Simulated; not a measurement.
# LiVS2: parallel and opposed starts, part 2 of 2

Does LiVS2 prefer parallel or opposed moments?

Plane-wave spin-polarised DFT; first run at PBEsol with U = 3.2 eV on V d; each input names its own settings.

So far, largest site moment (μB): step 2 (run 1 (ferro +)) 1.76; step 3 (run 2 (antiferro q=(0,1/2,1/2) +−)) 1.70; step 4 (start 3: antiferro q=(0,0,1/2) +−) 1.76.

## (5) Run 4 (antiferro q=(0,1/2,0) +−)

Level of this step: PBEsol with U = 3.2 eV on V d; plane-wave spin-polarised DFT, collinear, PAW, self-consistent single point; PAW set soft_1.

The density is converged from the given moments; the state reached depends on that start.

To compare like with like, the orbital state of the lowest run so far is carried over.

This order needs a doubled cell of 8 atoms.

This run holds the same structure in another cell (b 3.380 → 6.761 Å, c 12.276 → 6.138 Å).

input.yaml reads:

```yaml
crystal:
  lattice:
    - [3.3803, 0.0, 0.0]
    - [-3.3803, 5.8548513448, 0.0]
    - [0.0, 0.0, 6.1381]
  atoms:
    - { symbol: Li, position: [0.0, 0.0, 0.5] }
    - { symbol: Li, position: [0.0, 0.5, 0.5] }
    - { symbol: V, position: [0.0, 0.0, 0.0], spin: 2.0 }
    - { symbol: V, position: [0.0, 0.5, 0.0], spin: -2.0 }
    - { symbol: S, position: [0.3333333333, 0.3333333334, 0.235] }
    - { symbol: S, position: [0.3333333333, 0.8333333333, 0.235] }
    - { symbol: S, position: [0.6666666667, 0.1666666666, 0.765] }
    - { symbol: S, position: [0.6666666667, 0.6666666666, 0.765] }
magnetization:
  spin_polarized: true
kpoints:
  mp_grid: { grid: [10, 5, 6] }
hamiltonian:
  xc: pbesol
  hubbard:
    occupation_matrices:
      a1_more:
        matrix:
          - [0.1877, 0.0, -0.0892, 0.1467, 0.0]
          - [0.0, 0.6133, 0.0, 0.0, -0.2941]
          - [-0.0892, 0.0, 0.5831, -0.2759, 0.0]
          - [0.1467, 0.0, -0.2759, 0.6987, 0.0]
          - [0.0, -0.2941, 0.0, 0.0, 0.7295]
      a1_less:
        matrix:
          - [0.1001, 0.0, -0.0073, -0.0081, 0.0]
          - [0.0, 0.2342, 0.0, 0.0, 0.0924]
          - [-0.0073, 0.0, 0.2124, 0.0874, 0.0]
          - [-0.0081, 0.0, 0.0874, 0.1237, 0.0]
          - [0.0, 0.0924, 0.0, 0.0, 0.1197]
    sites:
      - { site: 2, l: d, u_eff: 3.2, starting_ns: [{ spin: up, occupation_matrix: a1_more }, { spin: down, occupation_matrix: a1_less }] }
      - { site: 3, l: d, u_eff: 3.2, starting_ns: [{ spin: up, occupation_matrix: a1_less }, { spin: down, occupation_matrix: a1_more }] }
    projectors: ortho-atomic
  pseudopotentials: { kind: paw, paw: { folder: soft_1 }, xc_functional: pbe }
scf:
  occupations: { method: fermi_dirac, width: 0.05 }
  lower_state_search: "off"
checkpoint:
  write: ground.run
  compress: false
  write_wavefunctions: false
  write_every: 100000
```

On the command line:

```sh
dft run input.yaml --threads 4 --pin off --max-ram 8192MiB --backend cpu --events-out ev --progress --plain --runs-dir out
```

Numbers of over 12 decimals in the logs are rounded to 6 here.

The log of the run:

```text
[...]
Crystal: 8 atoms, lattice volume = 121.480 Å³
Basis set: ecut = 420 eV, 2377 PW (Γ)
Bands: 38, of which v1, the nominal top of the filled ones, is band 28 counted from 1 (27 counted from 0)
Symmetry: 4 space group operations
[...]
k-points: 96 of 300
[...]
Starting moments: Σ|m| = 4 μB on 2 of 8 sites
[...]
Free energy (F): -9720.396593 eV
[...]
Internal energy: -9720.396486 eV  (E = F + TS)
E sigma→0 (E₀):  -9720.396539 eV
Entropy (-TS):   -0.000107 eV (-0.013 meV/atom)
Fermi energy:    8.701814 eV
[...]
--- Specified on-site occupations, and those of the state reported ---
  electrons in the specified blocks: 7.2048 specified, 7.2048 found
[...]
Occupation matrices written to <dir>
[key lines of the parts left out:]
SCF converged after 18 iterations
Magnetization: 0.0000 μB (28.0000 up, 28.0000 down)
```

The job ended after 22 s (4 threads of Arm Neoverse V2, shared host; peak memory 1 GiB; 86 s of CPU time).

The run ends antiferromagnetic, with moments up to 1.70 μB, 7.03 meV an atom below the first run in free energy.

## (6) Run 5 (ferro +)

The same order again, its shells started from the orbital state of the lowest run.

input.yaml reads:

```yaml
crystal:
  lattice:
    - [3.3803, 0.0, 0.0]
    - [-1.69015, 2.9274256724, 0.0]
    - [0.0, 0.0, 6.1381]
  atoms:
    - { symbol: Li, position: [0.0, 0.0, 0.5] }
    - { symbol: V, position: [0.0, 0.0, 0.0], spin: 2.0 }
    - { symbol: S, position: [0.3333333333, 0.6666666667, 0.235] }
    - { symbol: S, position: [0.6666666667, 0.3333333333, 0.765] }
magnetization:
  spin_polarized: true
kpoints:
  mp_grid: { grid: [10, 10, 6] }
hamiltonian:
  xc: pbesol
  hubbard:
    occupation_matrices:
      a1_more:
        matrix:
          - [0.1877, 0.0, -0.0892, 0.1467, 0.0]
          - [0.0, 0.6133, 0.0, 0.0, -0.2941]
          - [-0.0892, 0.0, 0.5831, -0.2759, 0.0]
          - [0.1467, 0.0, -0.2759, 0.6987, 0.0]
          - [0.0, -0.2941, 0.0, 0.0, 0.7295]
      a1_less:
        matrix:
          - [0.1001, 0.0, -0.0073, -0.0081, 0.0]
          - [0.0, 0.2342, 0.0, 0.0, 0.0924]
          - [-0.0073, 0.0, 0.2124, 0.0874, 0.0]
          - [-0.0081, 0.0, 0.0874, 0.1237, 0.0]
          - [0.0, 0.0924, 0.0, 0.0, 0.1197]
    sites:
      - { site: 1, l: d, u_eff: 3.2, starting_ns: [{ spin: up, occupation_matrix: a1_more }, { spin: down, occupation_matrix: a1_less }] }
    projectors: ortho-atomic
  pseudopotentials: { kind: paw, paw: { folder: soft_1 }, xc_functional: pbe }
scf:
  occupations: { method: fermi_dirac, width: 0.05 }
  lower_state_search: "off"
checkpoint:
  write: ground.run
  compress: false
  write_wavefunctions: false
  write_every: 100000
```

The log of the run:

```text
[...]
Crystal: 4 atoms, lattice volume = 60.740 Å³
Basis set: ecut = 420 eV, 1185 PW (Γ)
Bands: 19, of which v1, the nominal top of the filled ones, is band 14 counted from 1 (13 counted from 0)
Symmetry: 4 space group operations
k-points: 172 of 600
[...]
Starting moments: Σ|m| = 2 μB on 1 of 4 sites
[...]
Free energy (F): -4860.170189 eV
[...]
Internal energy: -4860.170114 eV  (E = F + TS)
E sigma→0 (E₀):  -4860.170151 eV
Entropy (-TS):   -0.000075 eV (-0.019 meV/atom)
Fermi energy:    8.724420 eV
[...]
--- Specified on-site occupations, and those of the state reported ---
  electrons in the specified blocks: 3.6024 specified, 3.5993 found
[...]
Occupation matrices written to <dir>
[key lines of the parts left out:]
SCF converged after 16 iterations
Magnetization: 2.0000 μB (15.0000 up, 13.0000 down)
```

It took 7.5 s on 4 threads; peak memory 0.61 GiB.

The run ends ferromagnetic, with moments up to 1.76 μB.

It ends on the same state as the earlier run of this order.

## (7) Ranking

Lowest of the starts tried; no proof of the ground state. Ranking, by row:

```csv
typed order,final state,order kept,energy over the lowest (meV an atom),energy (meV a magnetic atom),largest moment (μB),net moment (μB a cell),atoms
"antiferro q=(0,1/2,1/2) +-",antiferromagnetic,yes,0,0,1.697,0,8
"antiferro q=(0,1/2,0) +-",antiferromagnetic,yes,0.095,0.378,1.698,0,8
ferro +,ferromagnetic,yes,7.121,28.49,1.763,2,4
"antiferro q=(0,0,1/2) +-",antiferromagnetic,yes,7.229,28.92,1.76,0,8
```

## (8) Against a Heisenberg model

Couplings from a run on the lowest state (constrained moments), the nearest shells, then any above a tenth of the largest J:

```csv
pair,distance (Å),mean J (meV),range within the shell (meV)
V–V,3.38,-1.66,4.9
V–V,5.85,-0.435,0
V–V,6.14,-0.157,0
V–V,6.76,-0.676,0.20
V–V,7.01,0.0670,0.036
V–V,8.48,-0.0208,0.054
V–V,8.94,-0.0214,0.060
V–V,9.13,0.00522,0.015
```

With E = −Σ J e·e over ordered pairs, summed pair by pair out to 11.71 Å, the orders cost (meV a magnetic atom):

```csv
typed order,self-consistent,from the couplings
"antiferro q=(0,1/2,1/2) +-",0.0,0.0
"antiferro q=(0,1/2,0) +-",0.4,0.5
ferro +,28.5,31.0
"antiferro q=(0,0,1/2) +-",28.9,31.7
```

## (9) Results

```json
{
 "lowest state found": "antiferromagnetic (typed antiferro q=(0,1/2,1/2) +−)",
 "largest site moment in that state": "1.70 μB",
 "net moment a cell in that state": "0 μB",
 "next state": "antiferromagnetic, 0.378 meV a magnetic atom higher"
}
```

**Reading.** Of the runs that finished, the antiferromagnetic state from the start «antiferro q=(0,1/2,1/2) +−» lies lowest, with moments up to 1.70 μB, 0.38 meV a magnetic atom below the next, another antiferromagnetic state. The two lowest states lie so close that the mesh, the functional or spin–orbit coupling could swap them. The moments on V change by no more than 4 % between the orders, so they keep their size. The couplings rank the orders as the self-consistent runs do; the largest miss is 2.75 meV, on an order at 28.9 meV.

**Limits.** The k meshes of the cells are not all equivalent, which blurs small differences. Only 4 distinct end states were reached, which is no proof of the ground state: further patterns and wavevectors are not in the ranking. The cell is a database entry; whether it is the phase that this substance takes at low temperature was not checked, so the results belong to this structure alone. The program's own search for lower states was off in the run that this rests on.

[Logs and program files are shortened in this print: banners, set-up blocks, solver, clock and traceback lines can be left out without a mark of their own.]

[Logs are printed without paths, hosts, clocks, repeated set-up lines and the standing remarks that a program may print on its own settings, such as how far it seeks lower states.]

[Hosts, paths, dates, database ids (printed as entryN), source tags and the programs' standing remarks are cut or masked in the printed files.]

[Where a cell is said to come from a database of computed structures, the database is the Materials Project.]
